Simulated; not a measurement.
## Optical spectrum of TiI2 (model structure), level by level

Aim: to see which settings the spectrum of TiI2 (model structure) depends on, and what each costs. The cell was made here by substitution or stacking, whether or not such a phase is known.

Calculated with an electronic-structure code; DFT, PBE, plane-wave PAW, default files, scalar-relativistic, independent-particle optical response without local fields.

Most raw output is cut from this account.

## Step 1: The structure

The cell holds 3 atoms: 2 I and 1 Ti. Cell: a = 3.939 Å, b = 3.939 Å, c = 30.847 Å, α = 90.0°, β = 90.0°, γ = 120.0°. All Br replaced by I in a single layer of TiBr2. Vacuum lies along c. The height across the vacuum is the one that the program set for its solve, not the one typed.

## Step 2: Relaxation

The structure was built or cut out here, so it is relaxed before any spectrum is computed.

This step: DFT, PBE, plane-wave PAW, default files, scalar-relativistic, relaxation.

The input, input.yaml:

```yaml
crystal:
  lattice:
    - [3.9392795, 0.0, 0.0]
    - [-1.96963975, 3.41151612, 0.0]
    - [0.0, 0.0, 19.246]
  atoms:
    - { symbol: I, position: [0.0, 0.0, 0.59153936] }
    - { symbol: I, position: [0.66666667, 0.33333333, 0.40846064] }
    - { symbol: Ti, position: [0.33333333, 0.66666667, 0.5] }
  periodic: [true, true, false]
kpoints:
  mp_grid: { grid: [8, 8, 1] }
scf:
  occupations: { method: fermi_dirac, width: 0.05 }
hamiltonian:
  xc: pbe
  pseudopotentials: { kind: paw }
output:
  forces: true
  stress: true
relax:
  f_tol: 0.02
  max_steps: 50
  cell: {}
```

Run with:

```console
$ dft run input.yaml --threads 4 --pin off --max-ram 8192MiB --backend cpu --events-out ev --progress --plain --runs-dir out
```

It took 8.3 s on 4 threads of Intel Xeon Platinum 8488C (Sapphire Rapids), shared host; peak memory 0.89 GiB.

With the open boundary the program solves in a cell lengthened to 30.8 Å along the normal; volumes below are of that cell.

The steps of the relaxation:

```tsv
step	energy less that of the first step (eV)	largest force component (eV/Å)	volume (Å³)
1	0.0000	0.2244	414.55
2	-0.0156	0.1569	406.86
3	-0.0234	0.0266	401.86
4	-0.0251	0.0031	396.57
5*	-0.0247	0.0030	396.57
```

Relaxation steps marked * repeat the geometry before them on a plane-wave basis chosen anew for their cell, so energy and pressure can jump there.

The run keeps the 12 symmetry operations that it works with, so distortions that break them were not tested.

```tsv
cell as run	before	after	change
a (Å)	3.939	3.853	-2.2 %
b (Å)	3.939	3.853	-2.2 %
```

Final coordinates:

```
I Ti
1.0
     3.85292    0.00000    0.00000
    -1.92646    3.33673    0.00000
     0.00000    0.00000   30.84707
I Ti
2 1
Cartesian
  0.0000 0.0000 11.3859
  1.9265 1.1122 7.8601
  0.0000 2.2245 9.6230
```

The relaxation ends with a largest force component of 0.0030 eV/Å.

## Step 3: Spectrum

The spectrum is a sum over vertical transitions between filled and empty bands at the fixed density, so many empty bands are needed.

This step: DFT, PBE, plane-wave PAW, default files, scalar-relativistic, independent-particle optical response without local fields.

The input, input.yaml:

```yaml
crystal:
  lattice:
    - [3.8529192604, 0.0, 0.0]
    - [-1.9264596302, 3.3367259583, 0.0]
    - [0.0, 0.0, 18.53]
  atoms:
    - { symbol: I, position: [0.0, 0.0, 0.5951351684] }
    - { symbol: I, position: [0.6666666667, 0.3333333333, 0.4048648316] }
    - { symbol: Ti, position: [0.3333333333, 0.6666666667, 0.5] }
kpoints:
  mp_grid: { grid: [11, 11, 1] }
scf:
  occupations: { method: fermi_dirac, width: 0.05 }
hamiltonian:
  xc: pbe
  pseudopotentials: { kind: paw }
output:
  optics:
    e_range: [0, 20]
    de: 0.05
    sigma: 0.05
    drude_damping: 0.1
    nscf_kmesh: { grid: [18, 18, 1] }
    bands: { spectra_wanted_up_to: 20 }
```

Elapsed: 46 s, on 4 threads; peak memory 1.8 GiB; 3 min of CPU time.

Read-outs, printed or worked out from the files:

```
strongest absorbance peak                           : 9.309 eV
peak absorbance                                     : 22.44 %
bands summed                                        : 117
spectra valid up to                                 : 27.40 eV
program's estimate of the k-sum error in Im epsilon : 0.14 %
electrons in the f-sum                              : 34.73
```

The absorbance of the free sheet, E ∥ x or y has structure finer than the step of the table below, so its rows give means over 0.5 eV, whole bins alone (the curve runs from 0.3 to 20 eV). Peaks (eV: height): 4.50: 16.3, 4.70: 16.6, 6.20: 11.7, 8.00: 18.8, 9.30: 22.4, 10.05: 15.7, 10.75: 12.8.

Absorbance of the free sheet, E ∥ x or y against photon energy; means over each step:

photon energy (eV), absorbance of the free sheet, E ∥ x or y (%) and a bar:
```
      1.0        1.0 #
      1.5        1.0 #
      2.0        0.7 
      2.5        0.8 
      3.0        0.6 
      3.5        2.9 ####
      4.0        6.2 ###########
      4.5       12.0 ######################
      5.0       11.3 #####################
      5.5        9.0 ################
      6.0        8.0 ##############
      6.5        9.1 #################
      7.0       14.3 ###########################
      7.5       14.7 ###########################
      8.0       16.0 ##############################
      8.5       13.4 #########################
      9.0       14.3 ###########################
      9.5       15.1 ############################
     10.0       12.2 #######################
     10.5       11.2 #####################
     11.0        9.3 #################
     11.5        7.6 ##############
     12.0        6.4 ###########
     12.5        5.6 ##########
     13.0        4.9 ########
     13.5        4.2 #######
     14.0        3.7 ######
     14.5        3.7 ######
     15.0        4.1 #######
     15.5        3.3 #####
     16.0        2.7 ####
     16.5        2.4 ####
     17.0        2.1 ###
     17.5        2.0 ###
     18.0        1.9 ###
     18.5        1.7 ##
     19.0        1.7 ##
     19.5        1.4 ##
```

## Step 4: Line width, 0.3 eV

Only the lines' width or shape changes, not the transitions.

input.yaml, as its differences from that of step 3:

```diff
@@ -20,3 +20,3 @@
     de: 0.05
-    sigma: 0.05
+    sigma: 0.3
     drude_damping: 0.1
```

Elapsed: 47 s, on 4 threads; peak memory 1.8 GiB; 3 min of CPU time.

Numbers from this step:

```
strongest absorbance peak                           : 9.274 eV
peak absorbance                                     : 16.27 %
bands summed                                        : 122
spectra valid up to                                 : 27.79 eV
program's estimate of the k-sum error in Im epsilon : 0.03 %
electrons in the f-sum                              : 35.75
```

The absorbance of the free sheet has structure finer than the step of the table below, so its rows give means over 0.5 eV, whole bins alone (the curve runs from 0.3 to 20 eV). Peaks (eV: height): base run 4.50: 16.3, 4.70: 16.6, 6.20: 11.7, 8.00: 18.8, 9.30: 22.4, 10.05: 15.7, 10.75: 12.8; line width, 0.3 eV 4.70: 13.2, 8.00: 15.7, 9.25: 16.2.

The runs together. Table of absorbance of the free sheet by photon energy; means over each step:

```tsv
photon energy (eV)	base run (%)	line width, 0.3 eV (%)
1.0	1.04	1.24
1.5	1.03	0.996
2.0	0.723	0.742
2.5	0.825	0.791
3.0	0.585	0.743
3.5	2.87	2.87
4.0	6.16	6.35
4.5	12.0	11.3
5.0	11.3	11.7
5.5	8.97	8.97
6.0	7.98	8.34
6.5	9.15	9.74
7.0	14.3	13.6
7.5	14.7	14.9
8.0	16.0	15.4
8.5	13.4	13.9
9.0	14.3	14.9
9.5	15.1	14.7
10.0	12.2	12.1
10.5	11.2	11.3
11.0	9.28	9.40
11.5	7.61	7.58
12.0	6.42	6.54
12.5	5.62	5.61
13.0	4.93	4.92
13.5	4.21	4.25
14.0	3.68	3.75
14.5	3.75	3.79
15.0	4.11	3.97
15.5	3.34	3.38
16.0	2.71	2.74
16.5	2.44	2.46
17.0	2.15	2.17
17.5	1.96	1.95
18.0	1.88	1.86
18.5	1.71	1.75
19.0	1.67	1.64
19.5	1.44	1.45
```

The strongest peak goes from 9.31 to 9.27 eV, at about the same cost.

## Step 5: Another setting tried

In this try the input is made faulty on purpose, to show what that does.

input.yaml, as its differences from that of step 4:

```diff
@@ -13,2 +13,3 @@
   occupations: { method: fermi_dirac, width: 0.05 }
+  max_iter: 60
 hamiltonian:
@@ -19,4 +20,4 @@
     e_range: [0, 20]
-    de: 0.05
-    sigma: 0.3
+    de: 0.5
+    sigma: 0.05
     drude_damping: 0.1
```

The job ended after 48 s (4 threads; peak memory 1.8 GiB).

The run finished. A setting was moved off its sound value on purpose, so it serves as a test and not as the result.

The fault put into the input: rows far coarser than the lines (output.optics.de = 0.5).

The cure is to go back to the base run's input.

The strongest peak, at 9.31 eV before, now lies at 7.99 eV, at about the same cost.

The runs together. The absorbance of the free sheet by photon energy; read off at these points:

```tsv
photon energy (eV)	sound run (%)	this run (%)
1.0	0.912	0.912
2.0	0.740	0.740
3.0	0.564	0.564
4.0	6.33	6.33
4.5	16.3	16.3
4.7	16.6	14.1
5.0	10.8	10.8
6.0	7.10	7.10
7.0	16.3	16.3
8.0	18.8	18.8
9.0	12.7	12.7
9.3	22.4	12.9
10.0	14.4	14.4
11.0	8.77	8.77
12.0	6.47	6.47
13.0	5.12	5.12
14.0	3.47	3.47
15.0	4.01	4.01
16.0	2.60	2.60
17.0	2.09	2.09
18.0	1.93	1.93
19.0	1.69	1.69
20.0	1.29	1.29
```

## Step 6: Coarser mesh, 9×9×1

A change of the response mesh tests the sum over the zone.

input.yaml, the sections that differ from step 5:

```yaml
scf:
  occupations: { method: fermi_dirac, width: 0.05 }
output:
  optics:
    e_range: [0, 20]
    de: 0.05
    sigma: 0.05
    drude_damping: 0.1
    nscf_kmesh: { grid: [9, 9, 1] }
    bands: { spectra_wanted_up_to: 20 }
# crystal, kpoints, hamiltonian: as in step 5
```

The job ended after 21 s (4 threads; peak memory 1.3 GiB).

Numbers from this step:

* strongest absorbance peak: 9.308 eV
* peak absorbance: 22.44 %
* bands summed: 117
* spectra valid up to: 27.39 eV
* program's estimate of the k-sum error in Im epsilon: 0.77 %
* electrons in the f-sum: 34.77

The absorbance of the free sheet has structure finer than the step of the table below, so its rows give means over 0.5 eV, whole bins alone (the curve runs from 0.3 to 20 eV). Peaks (eV: height): base run 4.50: 16.3, 4.70: 16.6, 6.20: 11.7, 8.00: 18.8, 9.30: 22.4, 10.05: 15.7, 10.75: 12.8; coarser mesh, 9×9×1 4.50: 16.3, 4.70: 16.6, 6.20: 11.7, 8.00: 18.8, 9.30: 22.4, 10.05: 15.6, 10.75: 12.8.

The runs together. Absorbance of the free sheet against photon energy; means over each step:

```tsv
photon energy (eV)	base run (%)	coarser mesh, 9×9×1 (%)
1.0	1.04	1.04
1.5	1.03	1.03
2.0	0.723	0.723
2.5	0.825	0.825
3.0	0.585	0.585
3.5	2.87	2.87
4.0	6.16	6.16
4.5	12.0	12.0
5.0	11.3	11.3
5.5	8.97	8.97
6.0	7.98	7.98
6.5	9.15	9.14
7.0	14.3	14.3
7.5	14.7	14.7
8.0	16.0	16.0
8.5	13.4	13.4
9.0	14.3	14.3
9.5	15.1	15.1
10.0	12.2	12.2
10.5	11.2	11.2
11.0	9.28	9.28
11.5	7.61	7.60
12.0	6.42	6.43
12.5	5.62	5.62
13.0	4.93	4.92
13.5	4.21	4.21
14.0	3.68	3.68
14.5	3.75	3.75
15.0	4.11	4.11
15.5	3.34	3.34
16.0	2.71	2.71
16.5	2.44	2.44
17.0	2.15	2.15
17.5	1.96	1.96
18.0	1.88	1.88
18.5	1.71	1.71
19.0	1.67	1.67
19.5	1.44	1.44
```

The strongest peak stays at 9.31 eV, in 46 % of the base run's time.

## Step 7: Sum at the mesh points, 18×18×1

Without k·p interpolation the sum runs over the mesh points alone, as most programs do it; it is cheaper and noisier.

input.yaml, as its differences from that of step 6:

```diff
@@ -22,3 +22,4 @@
     drude_damping: 0.1
-    nscf_kmesh: { grid: [9, 9, 1] }
+    nscf_kmesh: { grid: [18, 18, 1] }
+    kdotp_interpolation: "off"
     bands: { spectra_wanted_up_to: 20 }
```

The job ended after 15 s (4 threads; peak memory 1.3 GiB; 57 s of CPU time).

Read-outs, printed or worked out from the files:

* spectra valid up to: 27.49 eV
* electrons in the f-sum: 34.79

The sum runs over mesh points 0.10 Å⁻¹ apart with no interpolation, so peaks are partly noise of the mesh, and the Drude plasma energy, a sum over the Fermi surface, isn't converged.

The absorbance of the free sheet has structure finer than the step of the table below, so its rows give means over 0.5 eV, whole bins alone (the curve runs from 0.3 to 20 eV). Peaks (eV: height): base run 4.50: 16.3, 4.70: 16.6, 6.20: 11.7, 8.00: 18.8, 9.30: 22.4, 10.05: 15.7, 10.75: 12.8; sum at the mesh points, 18×18×1 4.70: 16.1, 7.05: 23.6, 7.55: 20.0, 7.95: 22.9, 8.15: 19.7, 8.65: 17.0, 9.30: 21.3.

The runs together. The absorbance of the free sheet by photon energy; means over each step:

```tsv
photon energy (eV)	base run (%)	sum at the mesh points, 18×18×1 (%)
1.0	1.04	1.01
1.5	1.03	0.996
2.0	0.723	0.722
2.5	0.825	0.806
3.0	0.585	0.651
3.5	2.87	2.69
4.0	6.16	6.37
4.5	12.0	11.8
5.0	11.3	11.4
5.5	8.97	8.99
6.0	7.98	7.78
6.5	9.15	9.14
7.0	14.3	14.2
7.5	14.7	14.5
8.0	16.0	15.9
8.5	13.4	13.3
9.0	14.3	14.3
9.5	15.1	15.5
10.0	12.2	11.9
10.5	11.2	10.8
11.0	9.28	9.50
11.5	7.61	7.55
12.0	6.42	6.64
12.5	5.62	5.45
13.0	4.93	4.98
13.5	4.21	4.24
14.0	3.68	3.59
14.5	3.75	3.76
15.0	4.11	4.09
15.5	3.34	3.30
16.0	2.71	2.85
16.5	2.44	2.31
17.0	2.15	2.30
17.5	1.96	1.82
18.0	1.88	1.95
18.5	1.71	1.68
19.0	1.67	1.64
19.5	1.44	1.53
```

## Step 8: Functional PBEsol

The cell stays as it is, so only the potential changes with the functional.

This step: DFT, PBEsol, plane-wave PAW, default files, scalar-relativistic, independent-particle optical response without local fields.

input.yaml, as its differences from that of step 7:

```diff
@@ -14,3 +14,3 @@
 hamiltonian:
-  xc: pbe
+  xc: pbesol
   pseudopotentials: { kind: paw }
@@ -23,3 +23,2 @@
     nscf_kmesh: { grid: [18, 18, 1] }
-    kdotp_interpolation: "off"
     bands: { spectra_wanted_up_to: 20 }
```

It took 47 s on 4 threads; peak memory 1.8 GiB; 3 min of CPU time.

Numbers from this step:

| Property | Result |
| --- | --- |
| strongest absorbance peak | 9.268 eV |
| peak absorbance | 21.84 % |
| spectra valid up to | 27.43 eV |
| program's estimate of the k-sum error in Im epsilon | 0.14 % |
| electrons in the f-sum | 34.85 |

The absorbance of the free sheet has structure finer than the step of the table below, so its rows give means over 0.5 eV, whole bins alone (the curve runs from 0.3 to 20 eV). Peaks (eV: height): base run 4.50: 16.3, 4.70: 16.6, 6.20: 11.7, 8.00: 18.8, 9.30: 22.4, 10.05: 15.7, 10.75: 12.8; functional PBEsol 4.50: 15.9, 4.70: 16.9, 6.25: 11.9, 7.90: 16.8, 9.25: 21.5, 10.00: 14.5, 10.50: 12.5.

The runs together. Absorbance of the free sheet against photon energy; means over each step:

```tsv
photon energy (eV)	base run (%)	functional PBEsol (%)
1.0	1.04	1.09
1.5	1.03	1.06
2.0	0.723	0.747
2.5	0.825	0.828
3.0	0.585	0.604
3.5	2.87	3.14
4.0	6.16	6.31
4.5	12.0	12.5
5.0	11.3	11.2
5.5	8.97	9.02
6.0	7.98	8.54
6.5	9.15	9.33
7.0	14.3	15.0
7.5	14.7	14.9
8.0	16.0	15.5
8.5	13.4	13.4
9.0	14.3	14.7
9.5	15.1	14.4
10.0	12.2	11.8
10.5	11.2	11.1
11.0	9.28	8.91
11.5	7.61	7.47
12.0	6.42	6.28
12.5	5.62	5.62
13.0	4.93	4.77
13.5	4.21	4.11
14.0	3.68	3.57
14.5	3.75	3.65
15.0	4.11	4.02
15.5	3.34	3.30
16.0	2.71	2.66
16.5	2.44	2.44
17.0	2.15	2.12
17.5	1.96	1.92
18.0	1.88	1.86
18.5	1.71	1.74
19.0	1.67	1.64
19.5	1.44	1.43
```

The strongest peak goes from 9.31 to 9.27 eV, at about the same cost.

## Step 9: Results

```
strongest absorbance peak : 9.31 eV
peak absorbance           : 22.4 %
```

In words: In the base run the highest peak of the absorbance, the carriers’ rise at the lowest energies apart, is 22.4 % of normally incident light, at 9.31 eV (E ∥ x, up to 20 eV). The carriers' damping of 0.1 eV is typed, not computed; it shapes the response at the lowest energies. The run has no spin polarisation; magnetic order or correlation, untested here, could change the spectrum. Spin-orbit coupling is left out although heavy atoms are present. In the base run the cell is 18.5 Å high, and the in-plane polarisability is (ε − 1) times that height over 4π; a run in another cell uses its own height. The Fermi-Dirac width of 0.05 eV acts as an electron temperature of 580 K in the carriers' term.

[Logs are printed without paths, hosts, clocks, repeated set-up lines and the standing remarks that a program may print on its own settings, such as how far it seeks lower states.]

[Hosts, paths, dates, database ids (printed as entryN), source tags and the programs' standing remarks are cut or masked in the printed files.]
